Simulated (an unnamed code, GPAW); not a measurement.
# Optical spectrum of NbAuS3 (model structure), level by level, part 2 of 2

How far do the settings move the optical read-outs of NbAuS3 (model structure)? The structure is a model built here, which may or may not match a known phase. It was built so: All Ag replaced by Au and O replaced by S in the Pm-3m structure of NbAgO3. The cell is first relaxed with the unnamed code.

GPAW 26.7.0; DFT, revPBE, plane-wave PAW (GPAW data sets), scalar-relativistic, RPA, optical limit.

So far. Step 5 (Dielectric function, RPA): The Im ε, E ∥ x has a distinct peak at 2.21 eV.  Step 7 (ALDA kernel): The Im ε (base run) has a distinct peak at 2.21 eV. 

## Step 8: Another setting tried

In this try the input is made faulty on purpose, to show what that does.

This step: DFT, revPBE, plane-wave PAW (GPAW data sets), scalar-relativistic, RPA, optical limit (GPAW 26.7.0).

df.py reads:

```python
from gpaw.response.df import DielectricFunction

df = DielectricFunction('full.gpw', frequencies={'type': 'nonlinear', 'domega0': 0.03, 'omega2': 8},
                        ecut=1,
                        eta=0.2,
                        nbands=59,
                        rate=0.1,
                        txt='df.txt')
for direction in ['x']:
    df.get_dielectric_function(xc='RPA', direction=direction, filename=f'df_{direction}.csv')
```

Command:

```
$ OMP_NUM_THREADS=1 python df.py
```

Output:

```text
Using integrator: PointIntegrator
NonLinearFrequencyDescriptor(from 0.000 to 79.533 eV, 519 points)
Nonperiodic BCs:  [False False False]
Using integrator: PointIntegrator
NonLinearFrequencyDescriptor(from 0.000 to 79.533 eV, 519 points)
Nonperiodic BCs:  [False False False]
Using integrator: PointIntegrator

Calculating chi0 body with:
    Ground state adapter containing:
    Number of spins: 1
    Number of kpoints: 512
    Number of irreducible kpoints: 35
    Number of completely occupied states: 18
    Number of partially occupied states: 25

    Linear response parametrization:
    q_c: [0.0, 0.0, 0.0]
    Number of frequency points: 519
    Planewave cutoff: 1.0
    Number of bands: 59
    Number of planewaves: 1
    Broadening (eta): 0.2

Integrating chi0 body.

Symmetries of q_c:
    Direct symmetries (Uq -> q): 48
    Indirect symmetries (TUq -> q): 0
In total 48 allowed symmetries.

35 groups of equivalent kpoints. 93.1640625% reduction.

Integral kind: spectral function

Calculating chi0 optical extensions with:
    Ground state adapter containing:
    Number of spins: 1
    Number of kpoints: 512
    Number of irreducible kpoints: 35
    Number of completely occupied states: 18
    Number of partially occupied states: 25

    Linear response parametrization:
    Number of frequency points: 519
    Planewave cutoff: 1.0
    Number of bands: 59
    Number of planewaves: 1
    Broadening (eta): 0.2
Integrating chi0 head and wings.

Symmetries of q_c:
    Direct symmetries (Uq -> q): 48
    Indirect symmetries (TUq -> q): 0
In total 48 allowed symmetries.

35 groups of equivalent kpoints. 93.1640625% reduction.

Integral kind: spectral function wings

Calculating drude chi0 with:
    Number of frequency points:519
    Plasma frequency decay rate: 0.1 eV

    Ground state adapter containing:
    Number of spins: 1
    Number of kpoints: 512
    Number of irreducible kpoints: 35
    Number of completely occupied states: 18
    Number of partially occupied states: 25

Symmetries of q_c:
    Direct symmetries (Uq -> q): 48
    Indirect symmetries (TUq -> q): 0
In total 48 allowed symmetries.

35 groups of equivalent kpoints. 93.1640625% reduction.

Integral kind: intraband
Plasma frequency:
[[3.-0.j 0.+0.j 0.+0.j]
 [0.+0.j 3.-0.j 0.+0.j]
 [0.+0.j 0.+0.j 3.-0.j]]
```

The run finished. A setting was moved off its sound value on purpose, so it serves as a test and not as the result.

The fault put into the input: a local-field cutoff so low that hardly any G vector is left.

The base run's input doesn't have this fault.

The runs together. Im ε against photon energy; read off at these points:

```tsv
photon energy (eV)	sound run	this run
0.50	42.6	43.1
1.00	25.0	25.6
1.50	13.5	13.9
2.00	14.1	14.6
2.21	14.8	15.3
2.50	11.3	11.5
3.00	6.42	6.58
3.50	4.51	4.64
4.00	5.12	5.20
4.50	5.04	5.07
5.00	3.90	3.82
5.50	4.12	4.09
6.00	4.83	4.88
6.50	3.65	3.89
7.00	3.51	4.06
7.50	3.70	4.47
8.00	3.05	3.45
8.50	2.40	2.71
9.00	2.58	2.97
9.50	2.31	2.49
10.00	1.78	2.09
10.50	1.54	1.82
11.00	1.30	1.63
11.50	1.39	1.90
12.00	1.24	1.83
12.50	1.27	1.98
13.00	1.24	2.45
13.50	1.20	2.65
14.00	1.17	2.70
14.50	1.21	2.00
15.00	1.18	1.52
15.50	1.11	1.11
16.00	1.08	0.965
16.50	0.984	0.803
17.00	0.837	0.743
17.50	0.766	0.634
18.00	0.784	0.575
18.50	0.780	0.481
19.00	0.745	0.425
19.50	0.664	0.350
20.00	0.675	0.346
20.50	0.709	0.310
21.00	0.598	0.319
21.50	0.543	0.310
```

## Step 9: Fewer bands

Transitions reach only as high as the empty bands summed, and the bands left out also lower the static response.

df.py, as its differences from that of step 8:

```diff
@@ -3,5 +3,5 @@
 df = DielectricFunction('full.gpw', frequencies={'type': 'nonlinear', 'domega0': 0.03, 'omega2': 8},
-                        ecut=1,
+                        ecut=50,
                         eta=0.2,
-                        nbands=59,
+                        nbands=33,
                         rate=0.1,
```

Command:

```
$ OMP_NUM_THREADS=1 python df.py
```

Output:

```text
Using integrator: PointIntegrator
NonLinearFrequencyDescriptor(from 0.000 to 65.973 eV, 499 points)
Nonperiodic BCs:  [False False False]
Using integrator: PointIntegrator
NonLinearFrequencyDescriptor(from 0.000 to 65.973 eV, 499 points)
Nonperiodic BCs:  [False False False]
Using integrator: PointIntegrator

Calculating chi0 body with:
    Ground state adapter containing:
    Number of spins: 1
    Number of kpoints: 512
    Number of irreducible kpoints: 35
    Number of completely occupied states: 18
    Number of partially occupied states: 25

[...]
Integral kind: spectral function wings

Calculating drude chi0 with:
    Number of frequency points:499
    Plasma frequency decay rate: 0.1 eV

    Ground state adapter containing:
    Number of spins: 1
    Number of kpoints: 512
    Number of irreducible kpoints: 35
    Number of completely occupied states: 18
    Number of partially occupied states: 25

Symmetries of q_c:
    Direct symmetries (Uq -> q): 48
    Indirect symmetries (TUq -> q): 0
In total 48 allowed symmetries.

35 groups of equivalent kpoints. 93.1640625% reduction.

Integral kind: intraband
Plasma frequency:
[[3.-0.j 0.+0.j 0.+0.j]
 [0.+0.j 3.-0.j 0.+0.j]
 [0.+0.j 0.+0.j 3.-0.j]]
```

The runs together. The Im ε by photon energy; read off at these points:

```tsv
photon energy (eV)	base run	fewer bands
1.0	25.0	24.7
2.0	14.1	14.0
2.2	14.8	14.7
3.0	6.42	6.45
4.0	5.12	5.08
5.0	3.90	3.87
6.0	4.83	4.85
7.0	3.51	3.59
8.0	3.05	-
9.0	2.58	-
10.0	1.78	-
11.0	1.30	-
12.0	1.24	-
13.0	1.24	-
14.0	1.17	-
15.0	1.18	-
16.0	1.08	-
17.0	0.837	-
18.0	0.784	-
19.0	0.745	-
20.0	0.675	-
21.0	0.598	-
```

The Im ε (base run) has a distinct peak at 2.21 eV. 

## Step 10: What came out

The carriers' damping of 0.1 eV is typed, not computed; it shapes the response at the lowest energies. The run has no spin polarisation; magnetic order or correlation, untested here, could change the spectrum. Spin-orbit coupling is left out although heavy atoms are present. The curves end at 22 eV, about where the summed bands run out. In this version of GPAW the matrix elements of the optical limit are incomplete, which can lower ε − 1 by up to a tenth where first-row anions or d states rule, and shift it by more in d metals. GPAW's carrier term has the form −ωp²/(ω + i·rate)², which damps like twice the rate and fails at low energy, so the curves leave the lowest energies out. In the base run the sum runs over mesh points 0.16 Å⁻¹ apart with no interpolation, so peaks are partly noise of the mesh, and the Drude plasma energy, a sum over the Fermi surface, isn't converged.

[Machine, clock and banner lines and Python warnings are left out of the logs.]

[Logs are printed without paths, hosts, clocks, repeated set-up lines and the standing remarks that a program may print on its own settings, such as how far it seeks lower states.]

[Hosts, paths, dates, database ids (printed as entryN), source tags and the programs' standing remarks are cut or masked in the printed files.]
